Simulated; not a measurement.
# LiF (Fm-3m): V_Li, q = +1

Wanted: the geometry of V_Li at charge +1 in LiF (Fm-3m), and the states that it brings. We take a cell of 96 host atoms with 1 Li taken out.

Method: plane-wave PAW DFT, PBEsol; relaxation and single points of a defect supercell at fixed charge in a uniform background.

**1. The structure**

The cell holds 95 atoms: 47 Li and 48 F. Its edges and angles: a = 8.499 Å, b = 11.332 Å, c = 11.332 Å, α = 60.0°, β = 60.0°, γ = 60.0°. It derives from LiF (space group Fm-3m). Nearest the centre at fractional (0.667, 0.500, 0.500): F54 at 2.00 Å, F46 at 2.00 Å, F52 at 2.00 Å, F76 at 2.00 Å, F78 at 2.00 Å, F84 at 2.00 Å, Li86 at 2.83 Å, Li92 at 2.83 Å. The cell carries charge +1.

The host's dielectric constants go in as inputs: 2.09 for the electrons alone, 9.46 with the ions, from a response run on this crystal (DFPT, PBEsol) at that run's own cell.

The cell's shortest repeat is 8.5 Å.

**2. Relaxing the atoms, PBEsol**

Each atom starts 0.05 Å or so off its site in a random direction: a symmetric start keeps its symmetry, and would miss off-centre moves and Jahn–Teller distortions. Forces are taken at one point at (¼, ¼, ¼). The cell holds 1 electron fewer than the neutral one, with a uniform background that keeps it neutral on the whole.

A first try with fixed occupations did not converge (100 cycles in all, 55 s). This run has a Fermi–Dirac width of 0.01 eV.

Input file qp1.relax_smeared/input.yaml:

```yaml
crystal:
  lattice:
    - [0.0, 2.00329385, 2.00329385]
    - [2.00329385, 0.0, 2.00329385]
    - [2.00329385, 2.00329385, 0.0]
  atoms:
    - { symbol: Li, position: [0.0, 0.0, 0.0] }
    - { symbol: F, position: [0.5, 0.5, 0.5] }
  supercell: [3, 4, 4]
  defects: [{ vacancy: 84 }]
total_charge: 1
basis:
  ecutwfc: 420
  xc_grid: 2
hamiltonian:
  xc: pbesol
  pseudopotentials: { kind: paw, paw: { folder: soft_1 }, xc_functional: pbe }
kpoints:
  mp_grid: { grid: [1, 1, 1], shift: [0.25, 0.25, 0.25] }
scf:
  occupations: { method: fermi_dirac, width: 0.01 }
  max_iter: 100
output:
  forces: true
  charged_corrections: { epsilon: 2.09, static_epsilon: 9.46 }
relax:
  f_tol: 0.02
  max_steps: 80
  random_displacement: { amplitude: 0.05, seed: 1056 }
checkpoint:
  write: "../qp1.relax_smeared.run"
  compress: false
  write_wavefunctions: true
  write_every: 100000
```

Launch:

```console
$ dft run input.yaml --threads 4 --pin off --max-ram 7536MiB --backend cpu --events-out ev --progress --plain --runs-dir out
```

Numbers of over 12 decimals in the logs are rounded to 6 here.

Log:

```text
[... repeated set-up lines and file paths are left out, and long positions are rounded to six places ...]
Engine: dft, aarch64-unknown-linux-gnu
Pseudopotentials: kind: paw
Pseudopotential: Li, paw, valence charge 3, recommended cutoff 420 eV (normal), soft_1/Li.paw
Pseudopotential: F, paw, valence charge 7, recommended cutoff 420 eV (normal), soft_1/F.paw
Functional definition: PBEsol
  exchange = pbesol_x
  correlation = pbesol_c
Crystal: 95 atoms, lattice volume = 771.801 Å³
Basis set: ecut = 420 eV, 15053 PW (Γ), exchange–correlation on 120×160×160 points (8 copies of the dense FFT grid, shifted against one another)
Bands: 333, of which v1, the nominal top of the filled ones, is band 238 counted from 1 (237 counted from 0)
Symmetry: 1 space group operations
k-points: 1
Non-local potential: Li, projectors of the file, l = 0: 3, l = 1: 2, l = 2: 1
Non-local potential: F, projectors of the file, l = 0: 2, l = 1: 2, l = 2: 1
PAW form: soft (Blöchl's): semilocal exchange-correlation on the pseudo side does not see the compensation charge
PAW frozen core: F, regenerated for the run's functional, and the local potential with it (the file was generated under x = pbe(κ = 0.804, μ = 0.219515), c = pbe(β = 0.066725))
PAW one-centre angular grid: Li, 110 points (default); XC on 64 Gauss nodes
PAW one-centre angular grid: F, 110 points (default); XC on 64 Gauss nodes
Initial density: superposition of atomic densities (chi_scale 0.1, normalization cell, long waves kept (reshape's long-wave potential 0.33 eV rms))
Initial wavefunctions: pseudopotential atomic-orbital guess
Functional: x = pbesol(κ = 0.804, μ = 0.123457), c = pbesol(β = 0.046)
SCF iter   1: F=—  HF=-48103.722112 eV  |F-HF|=—  |Δ(HF+E_count)|=         —  Δρ=7.49e-2  dr2=3.44e1  ethr=3.10e-3  ⟨swp⟩=6.0  Hψ=1484  notcnv=0  defer=44
preconditioner: auto → Resta (q_TF=auto, 2.517 Å⁻¹)  ε∞=2.8  [insulator: Δε(μ)=0.100 eV  Ē_g=19.343 eV  σ=0.010 eV  W_gap=0.99  n_scr=206 (ndim 8)  ℏωp=26.1 eV  f_vac=0.000  D(μ)=2.63/eV (n_scr^D=8)  ε∞_Penn≈2.8]
SCF iter   2: F=—  HF=-48105.137568 eV  |F-HF|=—  |Δ(HF+E_count)|=    1.42e0  Δρ=5.53e-2  dr2=2.06e1  ethr=3.10e-3  ⟨swp⟩=2.0  Hψ=540  notcnv=0  defer=87
SCF iter   3: F=—  HF=-48105.887299 eV  |F-HF|=—  |Δ(HF+E_count)|=   7.50e-1  Δρ=4.07e-2  dr2=1.11e1  ethr=3.10e-3  ⟨swp⟩=2.0  Hψ=390  notcnv=0  defer=87
SCF iter   4: F=—  HF=-48105.987066 eV  |F-HF|=—  |Δ(HF+E_count)|=   9.98e-2  Δρ=3.00e-2  dr2=5.07e0  ethr=2.34e-3  ⟨swp⟩=3.0  Hψ=257  notcnv=0  defer=87
SCF iter   5: F=—  HF=-48105.490982 eV  |F-HF|=—  |Δ(HF+E_count)|=   4.96e-1  Δρ=1.65e-2  dr2=1.91e0  ethr=1.07e-3  ⟨swp⟩=2.0  Hψ=385  notcnv=0  defer=87
SCF iter   6: F=—  HF=-48105.304715 eV  |F-HF|=—  |Δ(HF+E_count)|=   1.86e-1  Δρ=1.91e-2  dr2=2.39e0  ethr=4.01e-4  ⟨swp⟩=3.0  Hψ=255  notcnv=0  defer=87
SCF iter   7: F=—  HF=-48105.327775 eV  |F-HF|=—  |Δ(HF+E_count)|=   2.31e-2  Δρ=2.34e-2  dr2=4.22e0  ethr=4.01e-4  ⟨swp⟩=2.0  Hψ=253  notcnv=0  defer=87
SCF iter   8: F=—  HF=-48105.278796 eV  |F-HF|=—  |Δ(HF+E_count)|=   4.90e-2  Δρ=1.14e-2  dr2=8.83e-1  ethr=4.01e-4  ⟨swp⟩=1.0  Hψ=246  notcnv=0  defer=87
SCF iter   9: F=—  HF=-48105.275841 eV  |F-HF|=—  |Δ(HF+E_count)|=   2.95e-3  Δρ=1.93e-2  dr2=2.92e0  ethr=1.86e-4  ⟨swp⟩=1.0  Hψ=246  notcnv=0  defer=87  recentre
SCF iter  10: F=—  HF=-48105.278097 eV  |F-HF|=—  |Δ(HF+E_count)|=   2.26e-3  Δρ=2.07e-2  dr2=3.38e0  ethr=1.86e-4  ⟨swp⟩=1.0  Hψ=383  notcnv=0  defer=87
SCF iter  11: F=—  HF=-48105.247431 eV  |F-HF|=—  |Δ(HF+E_count)|=   3.07e-2  Δρ=6.97e-3  dr2=4.16e-1  ethr=1.86e-4  ⟨swp⟩=1.0  Hψ=246  notcnv=0  defer=87
SCF iter  12: F=—  HF=-48105.238632 eV  |F-HF|=—  |Δ(HF+E_count)|=   8.80e-3  Δρ=8.22e-3  dr2=5.53e-1  ethr=8.74e-5  ⟨swp⟩=1.0  Hψ=246  notcnv=0  defer=87
SCF iter  13: F=—  HF=-48105.233036 eV  |F-HF|=—  |Δ(HF+E_count)|=   5.60e-3  Δρ=4.38e-3  dr2=1.79e-1  ethr=8.74e-5  ⟨swp⟩=1.0  Hψ=246  notcnv=0  defer=87
SCF iter  14: F=—  HF=-48105.233630 eV  |F-HF|=—  |Δ(HF+E_count)|=   5.94e-4  Δρ=9.36e-3  dr2=5.62e-1  ethr=3.75e-5  ⟨swp⟩=2.0  Hψ=247  notcnv=0  defer=87  recentre
SCF iter  15: F=—  HF=-48105.229688 eV  |F-HF|=—  |Δ(HF+E_count)|=   3.94e-3  Δρ=3.87e-3  dr2=1.33e-1  ethr=3.75e-5  ⟨swp⟩=2.0  Hψ=247  notcnv=0  defer=87
SCF iter  16: F=—  HF=-48105.225407 eV  |F-HF|=—  |Δ(HF+E_count)|=   4.28e-3  Δρ=2.73e-3  dr2=5.60e-2  ethr=2.79e-5  ⟨swp⟩=1.0  Hψ=246  notcnv=0  defer=87
SCF iter  17: F=—  HF=-48105.224406 eV  |F-HF|=—  |Δ(HF+E_count)|=   1.00e-3  Δρ=1.85e-3  dr2=2.62e-2  ethr=1.18e-5  ⟨swp⟩=1.0  Hψ=246  notcnv=0  defer=87
SCF iter  18: F=—  HF=-48105.223632 eV  |F-HF|=—  |Δ(HF+E_count)|=   7.74e-4  Δρ=5.79e-4  dr2=3.41e-3  ethr=5.50e-6  ⟨swp⟩=1.0  Hψ=246  notcnv=0  defer=87
SCF iter  19: F=—  HF=-48105.224687 eV  |F-HF|=—  |Δ(HF+E_count)|=   1.05e-3  Δρ=6.79e-4  dr2=2.99e-3  ethr=7.16e-7  ⟨swp⟩=1.0  Hψ=333  notcnv=0  defer=87
SCF iter  20: F=—  HF=-48105.224614 eV  |F-HF|=—  |Δ(HF+E_count)|=   7.27e-5  Δρ=1.93e-4  dr2=3.22e-4  ethr=6.28e-7  ⟨swp⟩=1.0  Hψ=246  notcnv=0  defer=87
SCF iter  21: F=—  HF=-48105.224609 eV  |F-HF|=—  |Δ(HF+E_count)|=   4.75e-6  Δρ=1.36e-4  dr2=1.62e-4  ethr=6.76e-8  ⟨swp⟩=1.0  Hψ=246  notcnv=0  defer=87
SCF iter  22: F=—  HF=-48105.224607 eV  |F-HF|=—  |Δ(HF+E_count)|=   2.84e-6  Δρ=1.11e-4  dr2=1.20e-4  ethr=3.40e-8  ⟨swp⟩=1.0  Hψ=246  notcnv=0  defer=87
SCF iter  23: F=—  HF=-48105.224605 eV  |F-HF|=—  |Δ(HF+E_count)|=   1.80e-6  Δρ=4.14e-5  dr2=1.79e-5  ethr=2.51e-8  ⟨swp⟩=1.0  Hψ=246  notcnv=0  defer=87
SCF iter  24: F=-48105.224598 eV  HF=-48105.224604 eV  |F-HF|=6.54e-6  |Δ(HF+E_count)|=   2.77e-7  Δρ=2.42e-5  dr2=6.88e-6  ethr=2.10e-9  ⟨swp⟩=2.0  Hψ=576  notcnv=0
SCF 1 converged in 24 iterations: F = -48105.224598 eV  dr2 = 6.88e-6
  greatest PAW one-centre occupation: 1.000 electrons in one spin orbital (limit 2), on the Li atom at site 91 (counted from 0), in its partial waves of l = 0
relax step   1: F+E_penalty+E_count = -48105.22459795 eV  Δ(F+E_penalty+E_count) = +0.000e0 eV  max|allowed force component| = 5.135e-1 eV/Å  Δτ_max = 0.0000 Å  (24 SCF iters, dr2 threshold 1.00e-5 eV, accepted)
[... the SCF cycles and remarks between the steps are left out from here to the last step ...]
relax step   2: F+E_penalty+E_count = -48105.59033596 eV  Δ(F+E_penalty+E_count) = -3.657e-1 eV  max|allowed force component| = 2.834e-1 eV/Å  Δτ_max = 0.0569 Å  (11 SCF iters, dr2 threshold 1.65e-5 eV, accepted)
relax step   3: F+E_penalty+E_count = -48105.95459841 eV  Δ(F+E_penalty+E_count) = -3.643e-1 eV  max|allowed force component| = 3.896e-2 eV/Å  Δτ_max = 0.1076 Å  (13 SCF iters, dr2 threshold 5.02e-6 eV, accepted)
SCF iter   1: F=—  HF=-48105.962457 eV  |F-HF|=—  |Δ(HF+E_count)|=         —  Δρ=3.84e-3  dr2=1.52e-1  ethr=9.24e-5  ⟨swp⟩=4.0  Hψ=685  notcnv=0  defer=75
SCF iter   2: F=—  HF=-48105.958218 eV  |F-HF|=—  |Δ(HF+E_count)|=   4.24e-3  Δρ=1.23e-3  dr2=1.42e-2  ethr=3.20e-5  ⟨swp⟩=1.0  Hψ=383  notcnv=0  defer=87
SCF iter   3: F=—  HF=-48105.957802 eV  |F-HF|=—  |Δ(HF+E_count)|=   4.16e-4  Δρ=6.92e-4  dr2=8.51e-3  ethr=2.98e-6  ⟨swp⟩=1.0  Hψ=246  notcnv=0  defer=87
SCF iter   4: F=—  HF=-48105.957417 eV  |F-HF|=—  |Δ(HF+E_count)|=   3.85e-4  Δρ=4.39e-4  dr2=2.41e-3  ethr=1.79e-6  ⟨swp⟩=1.0  Hψ=246  notcnv=0  defer=87
SCF iter   5: F=—  HF=-48105.957242 eV  |F-HF|=—  |Δ(HF+E_count)|=   1.75e-4  Δρ=2.33e-4  dr2=8.64e-4  ethr=5.06e-7  ⟨swp⟩=1.0  Hψ=246  notcnv=0  defer=87
SCF iter   6: F=—  HF=-48105.957215 eV  |F-HF|=—  |Δ(HF+E_count)|=   2.69e-5  Δρ=1.01e-4  dr2=2.10e-4  ethr=1.82e-7  ⟨swp⟩=1.0  Hψ=246  notcnv=0  defer=87
SCF iter   7: F=—  HF=-48105.957203 eV  |F-HF|=—  |Δ(HF+E_count)|=   1.18e-5  Δρ=1.32e-4  dr2=1.14e-4  ethr=4.40e-8  ⟨swp⟩=1.0  Hψ=246  notcnv=0  defer=87
SCF iter   8: F=—  HF=-48105.957194 eV  |F-HF|=—  |Δ(HF+E_count)|=   8.87e-6  Δρ=3.93e-5  dr2=1.56e-5  ethr=2.39e-8  ⟨swp⟩=1.0  Hψ=246  notcnv=0  defer=87
SCF iter   9: F=—  HF=-48105.957984 eV  |F-HF|=—  |Δ(HF+E_count)|=   7.90e-4  Δρ=4.32e-5  dr2=1.04e-5  ethr=3.27e-9  ⟨swp⟩=3.0  Hψ=487  notcnv=0  defer=87
SCF iter  10: F=—  HF=-48105.957983 eV  |F-HF|=—  |Δ(HF+E_count)|=   5.95e-7  Δρ=1.74e-5  dr2=2.77e-6  ethr=2.18e-9  ⟨swp⟩=1.0  Hψ=246  notcnv=0  defer=87
SCF iter  11: F=—  HF=-48105.957983 eV  |F-HF|=—  |Δ(HF+E_count)|=   1.79e-7  Δρ=8.53e-6  dr2=5.66e-7  ethr=5.81e-10  ⟨swp⟩=1.0  Hψ=246  notcnv=0  defer=87
SCF iter  12: F=—  HF=-48105.957983 eV  |F-HF|=—  |Δ(HF+E_count)|=   6.01e-8  Δρ=4.79e-6  dr2=2.91e-7  ethr=1.19e-10  ⟨swp⟩=1.0  Hψ=246  notcnv=0  defer=87
SCF iter  13: F=-48105.957983 eV  HF=-48105.957983 eV  |F-HF|=5.13e-8  |Δ(HF+E_count)|=   1.28e-8  Δρ=2.23e-6  dr2=6.52e-8  ethr=2.10e-11  ⟨swp⟩=2.0  Hψ=726  notcnv=0
SCF 4 converged in 13 iterations: F = -48105.957983 eV  dr2 = 6.52e-8
relax step   4: F+E_penalty+E_count = -48105.95798310 eV  Δ(F+E_penalty+E_count) = -3.385e-3 eV  max|allowed force component| = 7.726e-3 eV/Å  Δτ_max = 0.0118 Å  (13 SCF iters, accepted)
NSCF: frozen V_eff on 1 k-points
the band table was solved once a step of the walk had ended and its energy, with any forces and stress, was formed, with the checks that follow a solve (1383 applications of the Hamiltonian). They found nothing against the state; [...]
SCF converged after 13 iterations
Free energy (F): -48105.957983 eV
Harris-Foulkes:  -48105.957983 eV  (|F-HF|=5.13e-8)
Internal energy: -48105.921211 eV  (E = F + TS)
E sigma→0 (E₀):  -48105.939597 eV
Entropy (-TS):   -0.036772 eV (-0.387 meV/atom)
Fermi energy:    0.816711 eV
--- Per-component energies (eV) ---
  E_band       = -5578.463225
  E_kinetic    = 10309.823178
  E_local      = -31193.048844  (includes V_loc(G=0)·N_el)
  E_nonlocal   = 3289.532267
  E_hartree    = 10786.967893
  E_xc         = -4097.018793
  E_vxc        = -5292.189298  (∫ρ·V_xc dr)
  E_paw        = -10575.514944  (= ΣΔE_a)
  E_vpaw       = -4266.562941  (= ΣTr[D̂ρ^β])
  E_aug_tail   = 0.046723  (compensation charges beyond the density's cutoff)
  E_ewald      = -26628.745939
  E_core_change = 2.037248  (= ΣΔE_core)
  E_smearing   = -0.036772  (= −TS)
  E_closure    = 0.000000  (closes the sum)
  E_deformation_potential = 15.570403  (in the stress; not in F)
  Σ components = -48105.957983   (vs F -48105.957983, Δ=0.00e0)
--- Forces (eV/Å), atoms counted from 1 ---
  atom   1  Li    -0.00125695     0.00140166    -0.00047212
  atom   2  F      0.00056983     0.00015902     0.00061824
  [... 10 atoms left out ...]
  atom  13  Li     0.00225618    -0.00204226     0.00060721
  [... 32 atoms left out ...]
  atom  46  F      0.00031418     0.00305176     0.00184943
  [... 5 atoms left out ...]
  atom  52  F      0.00212983     0.00012024     0.00664110
  atom  53  Li     0.00091223     0.00341053     0.00008347
  atom  54  F     -0.00537584    -0.00110322    -0.00049836
  [... 21 atoms left out ...]
  atom  76  F      0.00258325     0.00147052     0.00317966
  atom  77  Li     0.00176108     0.00038090     0.00188430
  atom  78  F      0.00045964    -0.00471316    -0.00155866
  [... 4 atoms left out ...]
  atom  83  Li    -0.00074791     0.00221669    -0.00263958
  atom  84  F     -0.00164855    -0.00271149    -0.00396714
  [... 11 atoms left out ...]
  max |Σ_I F_I| component: 6.16e-5 eV/Å
--- Charged-cell corrections in eV (Makov–Payne, q = +1.000 e, ε = 9.460) ---
  F (periodic)     = -48105.957983  (uncorrected; the corrections below are reported, never added to it)
  E_corr1          = +0.236387  (monopole, q²α_M/2εL)
  F Makov-Payne    = -48105.721596  (F + E_corr1; no measured alignment; for a localised charge, not one spread in a band: unchecked)
  no potential alignment in this run, which stands beside a crystal: run the host's input off dft write-host-input, and read the two finished runs by dft place-levels (neither reads a slab, a wire or a sheet, whose cell leaves a vacuum)
--- Band table (eV) ---
  k-point 0: bands = ["-39.2666", "-39.2503", "-39.2414", "-39.2408", [... 325 left out ...] "18.6443", "18.6575", "18.8149", "18.8382"]
--- Relaxed structure (4 steps of the walk, 4 accepted, 0 SCFs on fresh bases) ---
  F+E_penalty+E_count = -48105.95798310 eV   max|allowed force component| = 7.726e-3 eV/Å
  atoms:
    - { symbol: Li, position: [0.000897, -5.0410400568504175e-5, 0.000249] }
    - { symbol: F, position: [0.167469, 0.124312, 0.124601] }
    [... 10 atoms left out ...]
    - { symbol: Li, position: [-0.008091, 0.256037, 0.499797] }
    [... 32 atoms left out ...]
    - { symbol: F, position: [0.491596, 0.368480, 0.631646] }
    [... 5 atoms left out ...]
    - { symbol: F, position: [0.491609, 0.631289, 0.368824] }
    - { symbol: Li, position: [0.339546, 0.500009, 0.500213] }
    - { symbol: F, position: [0.491458, 0.631980, 0.632256] }
    [... 21 atoms left out ...]
    - { symbol: F, position: [0.842318, 0.367844, 0.368195] }
    - { symbol: Li, position: [0.666745, 0.255408, 0.499941] }
    - { symbol: F, position: [0.842266, 0.368407, 0.631670] }
    [... 4 atoms left out ...]
    - { symbol: Li, position: [0.666770, 0.499734, 0.255736] }
    - { symbol: F, position: [0.842227, 0.631391, 0.368736] }
    [... 11 atoms left out ...]
```

The job ended after 61 s (4 threads of Arm Neoverse V2, shared host; peak memory 1.7 GiB; 3.8 min of CPU time).

The steps of the relaxation:

```tsv
step	energy less that of the first step (eV)	largest force component (eV/Å)
1	0.0000	0.5135
2	-0.3657	0.2834
3	-0.7300	0.0390
4	-0.7334	0.0077
```

The atoms that moved most (Å, from the sites as typed, ahead of the random displacement, the mean shift of all atoms taken out):

```tsv
atom	dx	dy	dz	length
F54	0.113	0.004	0.004	0.113
F76	-0.113	-0.003	-0.004	0.113
F78	0.000	0.104	0.000	0.104
F84	0.000	0.000	0.104	0.104
F46	0.000	0.000	-0.103	0.103
F52	0.000	-0.103	-0.001	0.103
Li90	0.000	0.055	-0.054	0.077
Li79	0.000	-0.054	0.054	0.077
```

The largest force component ends at 0.0077 eV/Å, within the tolerance of 0.02 eV/Å. The energy fell by 0.73 eV, counted from the randomly displaced start.

The atoms nearest to the centre after the run:

```tsv
atom	distance (Å)
F52	2.103
F46	2.106
F84	2.108
F78	2.110
F76	2.115
F54	2.117
Li90	2.755
Li79	2.758
Li61	2.762
Li19	2.762
Li55	2.763
Li13	2.764
Li83	2.769
Li77	2.772
Li92	2.774
Li86	2.776
```

(Part 1 of 2 ends here.)

[Logs are printed without paths, hosts, clocks, repeated set-up lines and the standing remarks that a program may print on its own settings, such as how far it seeks lower states.]

[Hosts, paths, dates, database ids (printed as entryN), source tags and the programs' standing remarks are cut or masked in the printed files.]

[A defect's name tells the site on which it was built; relaxed atoms can leave that site.]

[For some hosts the program warned that the k-mesh of the response run may be too coarse for force constants and the static dielectric constant; such warnings are not shown here.]
